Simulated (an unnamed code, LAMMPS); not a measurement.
**Charge trapping in glassy 68GeO2-32ZnO (mol %) (91 atoms)**

Aim: add and remove one electron in glassy 68GeO2-32ZnO (mol %) (91 atoms), with atoms held and relaxed, and read trapping energy and localisation.

Program: the unnamed code. Level of theory: Kohn-Sham DFT, r2SCAN, PAW (set soft_1), plane waves. Results are calculated unless marked as measured.

### 1. The structure

The cell holds 91 atoms: 23 Ge, 11 Zn and 57 O. Its edges and angles: a = 11.046 Å, b = 11.046 Å, c = 11.046 Å, α = 90.0°, β = 90.0°, γ = 90.0°. 91 atoms (23 Ge, 11 Zn, 57 O) placed at random at 4 g/cm³, melted at 4000 K for 10 ps at fixed volume with the Morse and Coulomb pair potential with partial charges (Pedone, Malavasi, Menziani, Cormack and Segre, J. Phys. Chem. B 110, 11780 (2006)). Quenched from 4000 K to 300 K at 50 K/ps and fixed volume, held 10 ps at zero pressure, then minimised at fixed cell.

What the set-up can't give: The quench rate of 50 K/ps is orders of magnitude faster than experiment, which tends to freeze in extra defects. The starting topology of bonds comes from the classical model, and needn't be the one that DFT or experiment would give. Sampling is at Γ alone, for a cell whose shortest periodic width is 11 Å.

### 2. Single point at the start

A single point comes first, to see the forces before anything moves.

Contents of input.yaml:

```yaml
crystal:
  lattice:
    - [11.04645, 0.0, 0.0]
    - [0.0, 11.04645, 0.0]
    - [0.0, 0.0, 11.04645]
  atoms:
    - { symbol: Ge, position: [0.59686, 0.01404, 0.08646] }
    - { symbol: Ge, position: [0.5484, 0.54177, 0.29172] }
    - { symbol: Ge, position: [0.02715, 0.6737, 0.7933] }
    - { symbol: Ge, position: [0.33955, 0.97087, 0.46308] }
    - { symbol: Ge, position: [0.54077, 0.74296, 0.75778] }
    - { symbol: Ge, position: [0.37567, 0.4003, 0.09589] }
    - { symbol: Ge, position: [0.93304, 0.25959, 0.05586] }
    - { symbol: Ge, position: [0.88374, 0.86193, 0.4034] }
    - { symbol: Ge, position: [0.01311, 0.56976, 0.32313] }
    - { symbol: Ge, position: [0.81442, 0.06248, 0.88496] }
    - { symbol: Ge, position: [0.43545, 0.51533, 0.57534] }
    - { symbol: Ge, position: [0.10236, 0.49804, 0.03705] }
    - { symbol: Ge, position: [0.79116, 0.37508, 0.27981] }
    - { symbol: Ge, position: [0.53854, 0.23388, 0.65507] }
    - { symbol: Ge, position: [0.77345, 0.37706, 0.74154] }
    - { symbol: Ge, position: [0.72708, 0.75399, 0.16193] }
    - { symbol: Ge, position: [0.97231, 0.14375, 0.3519] }
    - { symbol: Ge, position: [0.26039, 0.18118, 0.27689] }
    - { symbol: Ge, position: [0.01957, 0.20673, 0.65364] }
    - { symbol: Ge, position: [0.76997, 0.62376, 0.90265] }
    - { symbol: Ge, position: [0.15848, 0.7973, 0.27962] }
    - { symbol: Ge, position: [0.31334, 0.97304, 0.05464] }
    - { symbol: Ge, position: [0.13454, 0.47301, 0.5839] }
    - { symbol: Zn, position: [0.63665, 0.83724, 0.4919] }
    - { symbol: Zn, position: [0.50734, 0.17907, 0.91064] }
    - { symbol: Zn, position: [0.782, 0.57091, 0.48851] }
    - { symbol: Zn, position: [0.82282, 0.84627, 0.68186] }
    - { symbol: Zn, position: [0.07555, 0.96321, 0.87402] }
    - { symbol: Zn, position: [0.6064, 0.06323, 0.39596] }
    - { symbol: Zn, position: [0.34378, 0.99276, 0.76875] }
    - { symbol: Zn, position: [0.09949, 0.92818, 0.63747] }
    - { symbol: Zn, position: [0.78635, 0.09002, 0.57133] }
    - { symbol: Zn, position: [0.34578, 0.66157, 0.12394] }
    - { symbol: Zn, position: [0.95846, 0.95437, 0.14109] }
    - { symbol: O, position: [0.95113, 0.86739, 0.55536] }
    - { symbol: O, position: [0.87004, 0.70231, 0.80467] }
    - { symbol: O, position: [0.45211, 0.14142, 0.74411] }
    - { symbol: O, position: [0.61067, 0.08123, 0.22237] }
    - { symbol: O, position: [0.95344, 0.14085, 0.15628] }
    - { symbol: O, position: [0.33787, 0.11484, 0.39636] }
    - { symbol: O, position: [0.62741, 0.67289, 0.86849] }
    - { symbol: O, position: [0.75631, 0.96824, 0.44392] }
    - { symbol: O, position: [0.48831, 0.92703, 0.45265] }
    - { symbol: O, position: [0.6503, 0.28162, 0.75858] }
    - { symbol: O, position: [0.45361, 0.51674, 0.17104] }
    - { symbol: O, position: [0.96834, 0.14374, 0.51862] }
    - { symbol: O, position: [0.05708, 0.57127, 0.67959] }
    - { symbol: O, position: [0.11739, 0.32495, 0.62959] }
    - { symbol: O, position: [0.854, 0.25177, 0.34786] }
    - { symbol: O, position: [0.05382, 0.3503, 0.02062] }
    - { symbol: O, position: [0.87581, 0.19921, 0.92662] }
    - { symbol: O, position: [0.07673, 0.49555, 0.44186] }
    - { symbol: O, position: [0.3192, 0.30803, 0.20854] }
    - { symbol: O, position: [0.97538, 0.9861, 0.34035] }
    - { symbol: O, position: [0.65033, 0.80496, 0.66434] }
    - { symbol: O, position: [0.78443, 0.73734, 0.45111] }
    - { symbol: O, position: [0.83521, 0.83384, 0.23817] }
    - { symbol: O, position: [0.23988, 0.88695, 0.37604] }
    - { symbol: O, position: [0.78873, 0.66358, 0.0507] }
    - { symbol: O, position: [0.04366, 0.53399, 0.17654] }
    - { symbol: O, position: [0.67952, 0.07109, 0.96476] }
    - { symbol: O, position: [0.11553, 0.20494, 0.3281] }
    - { symbol: O, position: [0.91303, 0.96387, 0.9573] }
    - { symbol: O, position: [0.2591, 0.49324, 0.04144] }
    - { symbol: O, position: [0.05878, 0.59498, 0.92462] }
    - { symbol: O, position: [0.49207, 0.55511, 0.43427] }
    - { symbol: O, position: [0.79873, 0.01987, 0.73773] }
    - { symbol: O, position: [0.62153, 0.16266, 0.54553] }
    - { symbol: O, position: [0.45383, 0.32241, 0.99332] }
    - { symbol: O, position: [0.6324, 0.66462, 0.24739] }
    - { symbol: O, position: [0.28174, 0.51411, 0.57949] }
    - { symbol: O, position: [0.10504, 0.85729, 0.14894] }
    - { symbol: O, position: [0.45585, 0.0432, 0.02781] }
    - { symbol: O, position: [0.23937, 0.99371, 0.92208] }
    - { symbol: O, position: [0.79354, 0.47639, 0.86027] }
    - { symbol: O, position: [0.89076, 0.28653, 0.6945] }
    - { symbol: O, position: [0.23843, 0.6665, 0.2614] }
    - { symbol: O, position: [0.64449, 0.86787, 0.09726] }
    [... 7 atom lines left out ...]
    - { symbol: O, position: [0.02689, 0.72565, 0.3485] }
    - { symbol: O, position: [0.64577, 0.42008, 0.29849] }
    - { symbol: O, position: [0.35562, 0.83297, 0.10206] }
    - { symbol: O, position: [0.83336, 0.3523, 0.13284] }
    - { symbol: O, position: [0.86486, 0.50573, 0.33928] }
    - { symbol: O, position: [0.08668, 0.81297, 0.77583] }
kpoints:
  mp_grid: { grid: [1, 1, 1] }
hamiltonian:
  xc: r2scan
  pseudopotentials: { kind: paw, paw: { folder: soft_1 } }
scf:
  occupations: { method: fermi_dirac, width: 0.025 }
output:
  forces: true
```

Launch:

```bash
> dft run input.yaml --threads 8 --pin off --max-ram 15872MiB --backend cpu --events-out ev --progress --plain --runs-dir out
```

Numbers of over 12 decimals in the logs are rounded to 6 here.

What it wrote:

```text
Engine: dft, aarch64-unknown-linux-gnu
Pseudopotentials: kind: paw
Pseudopotential: Ge, paw, valence charge 14, recommended cutoff 500 eV (meta_gga), soft_1/Ge.paw
Pseudopotential: Zn, paw, valence charge 12, recommended cutoff 500 eV (meta_gga), soft_1/Zn.paw
Pseudopotential: O, paw, valence charge 6, recommended cutoff 500 eV (meta_gga), soft_1/O.paw
Functional definition: r2SCAN
  parameter k0 = 0.174
  parameter k1 = 0.065
  parameter a1 = 4.9479
  exchange = r2scan_x(k0 = k0, k1 = k1, a1 = a1)
  correlation = r2scan_c
Crystal: 91 atoms, lattice volume = 1347.933 Å³
Basis set: ecut = 500 eV, 34265 PW (Γ), exchange–correlation on 324×324×324 points (64 copies of the dense FFT grid, shifted against one another)
Bands: 489, of which v1, the nominal top of the filled ones, is band 398 counted from 1 (397 counted from 0)
Symmetry: 1 space group operations
Space group: P1 (ITA 1), of the structure as read, at distance tolerance 1.1e-4 Å
k-points: 1
Non-local potential: Ge, projectors of the file, l = 0: 2, l = 1: 2, l = 2: 3, l = 3: 1
Non-local potential: Zn, projectors of the file, l = 0: 2, l = 1: 2, l = 2: 3, l = 3: 1
Non-local potential: O, projectors of the file, l = 0: 2, l = 1: 2, l = 2: 1
PAW form: soft (Blöchl's): semilocal exchange-correlation on the pseudo side does not see the compensation charge
PAW frozen core: Ge, regenerated for the run's functional (the file was generated under x = pbe(κ = 0.804, μ = 0.219515), c = pbe(β = 0.066725))
PAW frozen core: Zn, regenerated for the run's functional (the file was generated under x = pbe(κ = 0.804, μ = 0.219515), c = pbe(β = 0.066725))
PAW frozen core: O, regenerated for the run's functional (the file was generated under x = pbe(κ = 0.804, μ = 0.219515), c = pbe(β = 0.066725))
PAW one-centre angular grid: Ge, 590 points (default); XC on 160 Gauss nodes
PAW one-centre angular grid: Zn, 590 points (default); XC on 160 Gauss nodes
PAW one-centre angular grid: O, 302 points (default); XC on 160 Gauss nodes
Initial density: superposition of atomic densities (chi_scale 0.1, normalization cell, long waves 9 % of neutral atoms (reshape's long-wave potential 1.09 eV rms, cloud 1.88 Å wide))
Initial wavefunctions: pseudopotential atomic-orbital guess
Functional: x = r2scan, c = r2scan; τ floored in thin density (d = 2e-4 eV/Å³)
SCF iter   1: F=—  HF=-167981.644502 eV  |F-HF|=—  |Δ(HF+E_count)|=         —  Δρ=1.09e-1  dr2=1.13e2  dr2_τ=8.92e0  ethr=3.10e-3  ⟨swp⟩=6.0  Hψ=2093  notcnv=0  defer=1
preconditioner: auto → Resta (q_TF=auto, 2.499 Å⁻¹)  ε∞=2.8  [insulator: Δε(μ)=2.128 eV  Ē_g=21.061 eV  σ=0.025 eV  W_gap=1.00  n_scr=364 (ndim 8)  ℏωp=28.5 eV  f_vac=0.172  D(μ)=0.00/eV (n_scr^D=0)  ε∞_Penn≈2.8]
SCF iter   2: F=—  HF=-167954.330529 eV  |F-HF|=—  |Δ(HF+E_count)|=    2.73e1  Δρ=4.17e-2  dr2=1.44e1  dr2_τ=1.27e0  ethr=3.10e-3  ⟨swp⟩=3.0  Hψ=860  notcnv=0  defer=84
SCF iter   3: F=—  HF=-167953.582625 eV  |F-HF|=—  |Δ(HF+E_count)|=   7.48e-1  Δρ=1.78e-2  dr2=3.37e0  dr2_τ=1.26e-1  ethr=1.81e-3  ⟨swp⟩=2.0  Hψ=743  notcnv=0  defer=56
automatic band count: iteration 3 solves 461 bands in place of 489: the levels show a gap, and the empty bands left out lie too high to hold charge; the band table lists the bands solved (type scf.n_extra_bands for more)
SCF iter   4: F=—  HF=-167953.562444 eV  |F-HF|=—  |Δ(HF+E_count)|=   2.02e-2  Δρ=7.52e-3  dr2=4.46e-1  dr2_τ=1.33e-2  ethr=4.24e-4  ⟨swp⟩=3.0  Hψ=742  notcnv=0  defer=58
SCF iter   5: F=—  HF=-167953.631635 eV  |F-HF|=—  |Δ(HF+E_count)|=   6.92e-2  Δρ=2.57e-3  dr2=6.00e-2  dr2_τ=8.23e-3  ethr=5.60e-5  ⟨swp⟩=2.0  Hψ=744  notcnv=0  defer=58
SCF iter   6: F=—  HF=-167953.638597 eV  |F-HF|=—  |Δ(HF+E_count)|=   6.96e-3  Δρ=7.36e-4  dr2=7.09e-3  dr2_τ=4.84e-4  ethr=7.54e-6  ⟨swp⟩=2.0  Hψ=677  notcnv=0  defer=58
SCF iter   7: F=—  HF=-167953.640489 eV  |F-HF|=—  |Δ(HF+E_count)|=   1.89e-3  Δρ=4.06e-4  dr2=1.90e-3  dr2_τ=8.99e-5  ethr=8.91e-7  ⟨swp⟩=2.0  Hψ=801  notcnv=0  defer=58
SCF iter   8: F=—  HF=-167953.642171 eV  |F-HF|=—  |Δ(HF+E_count)|=   1.68e-3  Δρ=1.82e-4  dr2=3.55e-4  dr2_τ=2.02e-5  ethr=2.38e-7  ⟨swp⟩=2.0  Hψ=639  notcnv=0  defer=58
SCF iter   9: F=—  HF=-167953.642387 eV  |F-HF|=—  |Δ(HF+E_count)|=   2.16e-4  Δρ=9.63e-5  dr2=7.32e-5  dr2_τ=2.68e-6  ethr=4.46e-8  ⟨swp⟩=3.0  Hψ=803  notcnv=0  defer=58
SCF iter  10: F=—  HF=-167953.645277 eV  |F-HF|=—  |Δ(HF+E_count)|=   2.89e-3  Δρ=2.64e-5  dr2=9.68e-6  dr2_τ=2.80e-7  ethr=9.20e-9  ⟨swp⟩=3.0  Hψ=824  notcnv=0  defer=58
SCF iter  11: F=—  HF=-167953.645303 eV  |F-HF|=—  |Δ(HF+E_count)|=   2.55e-5  Δρ=2.37e-5  dr2=5.66e-6  dr2_τ=3.17e-7  ethr=1.22e-9  ⟨swp⟩=3.0  Hψ=733  notcnv=0  defer=58
SCF iter  12: F=—  HF=-167953.645305 eV  |F-HF|=—  |Δ(HF+E_count)|=   2.64e-6  Δρ=6.12e-6  dr2=4.94e-7  dr2_τ=3.85e-8  ethr=7.11e-10  ⟨swp⟩=2.0  Hψ=792  notcnv=0  defer=58
SCF iter  13: F=—  HF=-167953.645306 eV  |F-HF|=—  |Δ(HF+E_count)|=   5.54e-7  Δρ=2.97e-6  dr2=1.02e-7  dr2_τ=6.10e-9  ethr=1.26e-11  ⟨swp⟩=5.0  Hψ=1583  notcnv=0
SCF iter  14: F=-167953.645306 eV  HF=-167953.645306 eV  |F-HF|=1.78e-8  |Δ(HF+E_count)|=   1.22e-7  Δρ=9.18e-7  dr2=1.29e-8  dr2_τ=5.45e-10  ethr=1.26e-11  ⟨swp⟩=4.0  Hψ=1345  notcnv=0
SCF 1 converged in 14 iterations: F = -167953.645306 eV  dr2 = 1.29e-8
  greatest PAW one-centre occupation: 0.999 electrons in one spin orbital (limit 2), on the Ge atom at site 7 (counted from 0), in its partial waves of l = 2
SCF converged after 14 iterations
Free energy (F): -167953.645306 eV
Harris-Foulkes:  -167953.645306 eV  (|F-HF|=1.78e-8)
Internal energy: -167953.645306 eV  (E = F + TS)
E sigma→0 (E₀):  -167953.645306 eV
Fermi energy:    5.005693 eV
--- Per-component energies (eV) ---
  E_band       = -6660.134632
  E_kinetic    = 13419.199352
  E_local      = -121448.717041  (includes V_loc(G=0)·N_el)
  E_nonlocal   = 17371.482668
  E_hartree    = 53095.760227
  E_xc         = -6260.849210
  E_vxc        = -7883.264190  (∫ρ·V_xc dr)
  E_paw        = -77365.683835  (= ΣΔE_a)
  E_vpaw       = -14802.265201  (= ΣTr[D̂ρ^β])
  E_aug_tail   = 0.016264  (compensation charges beyond the density's cutoff)
  E_vtau       = 491.894403  (kinetic-family band-sum trace: ∫τ·v_τ [+ j·A + Jᵃ·Aᵃ] dr)
  E_ewald      = -46736.051805
  E_core_change = -28.801925  (= ΣΔE_core)
  E_smearing   = -0.000000  (= −TS)
  E_closure    = 0.000000  (closes the sum)
  Σ components = -167953.645306   (vs F -167953.645306, Δ=0.00e0)
--- Forces (eV/Å), atoms counted from 1 ---
  atom   1  Ge     0.88615489    -0.73894966     2.10093398
  atom   2  Ge     1.10105562    -0.15495324     0.31363176
  atom   3  Ge     0.09991131    -1.21033499    -0.05616032
  atom   4  Ge    -0.50850012    -0.38172270    -1.37585035
  atom   5  Ge     0.34113082     0.56847613    -0.33584186
  atom   6  Ge    -0.30230972    -2.51795632    -0.05418160
  atom   7  Ge    -0.30783966    -0.78942234     1.70987129
  atom   8  Ge    -0.41541799    -0.18365558     0.33032548
  atom   9  Ge     0.75588804     0.23992535    -0.40200481
  atom  10  Ge     0.60526689    -0.47250228     1.08499153
  atom  11  Ge     0.58758744    -0.47538902     0.87797797
  atom  12  Ge    -0.86053820    -0.53449348     0.66638254
  atom  13  Ge     1.60153697    -0.42884330    -1.08863969
  atom  14  Ge     0.67524278     0.81961934    -0.36943823
[...]
atom  90  O     -0.31741727     0.88079965     0.35799382
  atom  91  O      0.74275877     1.20673891    -0.09162029
  max |Σ_I F_I| component: 6.41e-5 eV/Å
```

It took 29 s on 8 threads of Arm Neoverse V2, shared host; peak memory 4 GiB; 3.7 min of CPU time.

The r.m.s. force at the start is 0.80 eV/Å.

### 3. Relaxation

With the cell held, the atoms are moved downhill towards a nearby minimum.

Contents of input.yaml:

```yaml
crystal:
  lattice:
    - [11.04645, 0.0, 0.0]
    - [0.0, 11.04645, 0.0]
    - [0.0, 0.0, 11.04645]
  atoms:
    [... the 91 atom lines of step 2 ...]
kpoints:
  mp_grid: { grid: [1, 1, 1] }
hamiltonian:
  xc: r2scan
  pseudopotentials: { kind: paw, paw: { folder: soft_1 } }
scf:
  occupations: { method: fermi_dirac, width: 0.025 }
output:
  forces: true
relax:
  f_tol: 0.05
  max_steps: 120
```

What it wrote:

```text
[...]
Crystal: 91 atoms, lattice volume = 1347.933 Å³
Basis set: ecut = 500 eV, 34265 PW (Γ), exchange–correlation on 324×324×324 points (64 copies of the dense FFT grid, shifted against one another)
Bands: 489, of which v1, the nominal top of the filled ones, is band 398 counted from 1 (397 counted from 0)
Symmetry: 1 space group operations
[...]
k-points: 1
[...]
SCF iter   1: F=—  HF=-167981.644501 eV  |F-HF|=—  |Δ(HF+E_count)|=         —  Δρ=1.09e-1  dr2=1.13e2  dr2_τ=8.92e0  ethr=3.10e-3  ⟨swp⟩=6.0  Hψ=2093  notcnv=0  defer=1
[...]
SCF iter  10: F=-167953.645302 eV  HF=-167953.645277 eV  |F-HF|=2.55e-5  |Δ(HF+E_count)|=   2.93e-6  Δρ=2.64e-5  dr2=9.69e-6  dr2_τ=2.77e-7  ethr=7.85e-9  ⟨swp⟩=4.0  Hψ=1469  notcnv=0
SCF 1 converged in 10 iterations: F = -167953.645302 eV  dr2 = 9.69e-6
[...]
relax step   1: F+E_penalty+E_count = -167953.64530245 eV  Δ(F+E_penalty+E_count) = +0.000e0 eV  max|allowed force component| = 2.518e0 eV/Å  Δτ_max = 0.0000 Å  (10 SCF iters, dr2 threshold 6.25e-5 eV, accepted)
[... from here on, the SCF cycles and remarks between the steps are left out ...]
relax step   2: F+E_penalty+E_count = -167956.62701687 eV  Δ(F+E_penalty+E_count) = -2.982e0 eV  max|allowed force component| = 1.590e0 eV/Å  Δτ_max = 0.1002 Å  (7 SCF iters, dr2 threshold 1.00e-4 eV, accepted)
relax step   3: F+E_penalty+E_count = -167958.44740928 eV  Δ(F+E_penalty+E_count) = -1.820e0 eV  max|allowed force component| = 5.197e-1 eV/Å  Δτ_max = 0.1979 Å  (7 SCF iters, dr2 threshold 1.00e-4 eV, accepted)
relax step   4: F+E_penalty+E_count = -167958.92327458 eV  Δ(F+E_penalty+E_count) = -4.759e-1 eV  max|allowed force component| = 8.289e-1 eV/Å  Δτ_max = 0.2000 Å  (8 SCF iters, dr2 threshold 2.89e-5 eV, accepted)
relax step   5: F+E_penalty+E_count = -167959.12022227 eV  Δ(F+E_penalty+E_count) = -1.969e-1 eV  max|allowed force component| = 1.587e0 eV/Å  Δτ_max = 0.2000 Å  (7 SCF iters, dr2 threshold 7.34e-5 eV, accepted)
relax step   6: F+E_penalty+E_count = -167959.24940667 eV  Δ(F+E_penalty+E_count) = -1.292e-1 eV  max|allowed force component| = 5.078e-1 eV/Å  Δτ_max = 0.2000 Å  (7 SCF iters, dr2 threshold 1.00e-4 eV, accepted)
relax step   7: F+E_penalty+E_count = -167959.28899773 eV  Δ(F+E_penalty+E_count) = -3.959e-2 eV  max|allowed force component| = 2.003e-1 eV/Å  Δτ_max = 0.1324 Å  (7 SCF iters, dr2 threshold 2.64e-5 eV, accepted)
relax step   8: F+E_penalty+E_count = -167959.29013191 eV  Δ(F+E_penalty+E_count) = -1.134e-3 eV  max|allowed force component| = 1.830e-1 eV/Å  Δτ_max = 0.2000 Å  (9 SCF iters, dr2 threshold 4.11e-6 eV, accepted)
relax step   9: F+E_penalty+E_count = -167959.31108084 eV  Δ(F+E_penalty+E_count) = -2.095e-2 eV  max|allowed force component| = 1.915e-1 eV/Å  Δτ_max = 0.0903 Å  (8 SCF iters, dr2 threshold 5.21e-6 eV, accepted)
relax step  10: F+E_penalty+E_count = -167959.31804793 eV  Δ(F+E_penalty+E_count) = -6.967e-3 eV  max|allowed force component| = 9.581e-2 eV/Å  Δτ_max = 0.1575 Å  (7 SCF iters, dr2 threshold 3.06e-5 eV, accepted)
relax step  11: F+E_penalty+E_count = -167959.32141030 eV  Δ(F+E_penalty+E_count) = -3.362e-3 eV  max|allowed force component| = 1.271e-1 eV/Å  Δτ_max = 0.0398 Å  (9 SCF iters, accepted)
relax step  12: F+E_penalty+E_count = -167959.32434091 eV  Δ(F+E_penalty+E_count) = -2.931e-3 eV  max|allowed force component| = 1.672e-2 eV/Å  Δτ_max = 0.0216 Å  (6 SCF iters, dr2 threshold 4.05e-6 eV, accepted)
relax step  13: F+E_penalty+E_count = -167959.32434249 eV  Δ(F+E_penalty+E_count) = -1.581e-6 eV  max|allowed force component| = 1.671e-2 eV/Å  Δτ_max = 0.0000 Å  (4 SCF iters, accepted)
[...]
SCF iter   2: F=-167959.324343 eV  HF=-167959.324343 eV  |F-HF|=9.55e-9  |Δ(HF+E_count)|=  4.07e-10  Δρ=7.33e-7  dr2=1.22e-8  dr2_τ=1.16e-9  ethr=7.66e-12  ⟨swp⟩=4.0  Hψ=1272  notcnv=0
SCF 14 converged in 2 iterations: F = -167959.324343 eV  dr2 = 1.22e-8
SCF converged after 2 iterations
Free energy (F): -167959.324343 eV
[...]
Internal energy: -167959.324343 eV  (E = F + TS)
E sigma→0 (E₀):  -167959.324343 eV
Fermi energy:    4.756489 eV
[...]
--- Forces (eV/Å), atoms counted from 1 ---
  atom   1  Ge     0.00323523     0.00013372     0.00034239
  atom   2  Ge    -0.00340448    -0.00443913    -0.00555324
  atom   3  Ge     0.00657003     0.00412994     0.00228141
  atom   4  Ge     0.00566375    -0.00371785    -0.00046393
  atom   5  Ge    -0.00042707    -0.01209752     0.00500560
  atom   6  Ge    -0.00588982     0.00222256    -0.00101794
  atom   7  Ge     0.00806009    -0.00497519     0.00433082
  atom   8  Ge    -0.00510946     0.00856116     0.00231491
  atom   9  Ge     0.00866672     0.00731256    -0.01290036
  atom  10  Ge    -0.00236460     0.00416066     0.00907106
  atom  11  Ge     0.00544200    -0.00275049     0.00177766
  atom  12  Ge     0.00617499     0.00855728    -0.00230250
  atom  13  Ge    -0.01010852     0.00039733     0.00548169
  atom  14  Ge     0.00336677    -0.00074606    -0.00225213
[...]
atom  90  O      0.00479916    -0.00132593     0.00465289
  atom  91  O     -0.00320143     0.00210301     0.00292124
  max |Σ_I F_I| component: 4.68e-5 eV/Å
--- Relaxed structure (13 steps of the walk, 13 accepted, 0 SCFs on fresh bases) ---
  F+E_penalty+E_count = -167959.32434249 eV   max|allowed force component| = 1.671e-2 eV/Å
  atoms:
    - { symbol: Ge, position: [0.589996, -0.00571485, 0.092764] }
    - { symbol: Ge, position: [0.562707, 0.535823, 0.297788] }
    - { symbol: Ge, position: [0.032563, 0.675088, 0.789366] }
    - { symbol: Ge, position: [0.338939, 0.965059, 0.460667] }
[...]
- { symbol: O, position: [0.087508, 0.819590, 0.767223] }
```

It took 3.9 min on 8 threads; peak memory 4 GiB; 30 min of CPU time.

The relaxation converged after 13 steps, 5.68 eV below its start, with a largest force component of 0.017 eV/Å.

[end of part 1 of 4]

[Logs are printed without paths, hosts, clocks, repeated set-up lines and the standing remarks that a program may print on its own settings, such as how far it seeks lower states.]

[Hosts, paths, dates, database ids (printed as entryN), source tags and the programs' standing remarks are cut or masked in the printed files.]
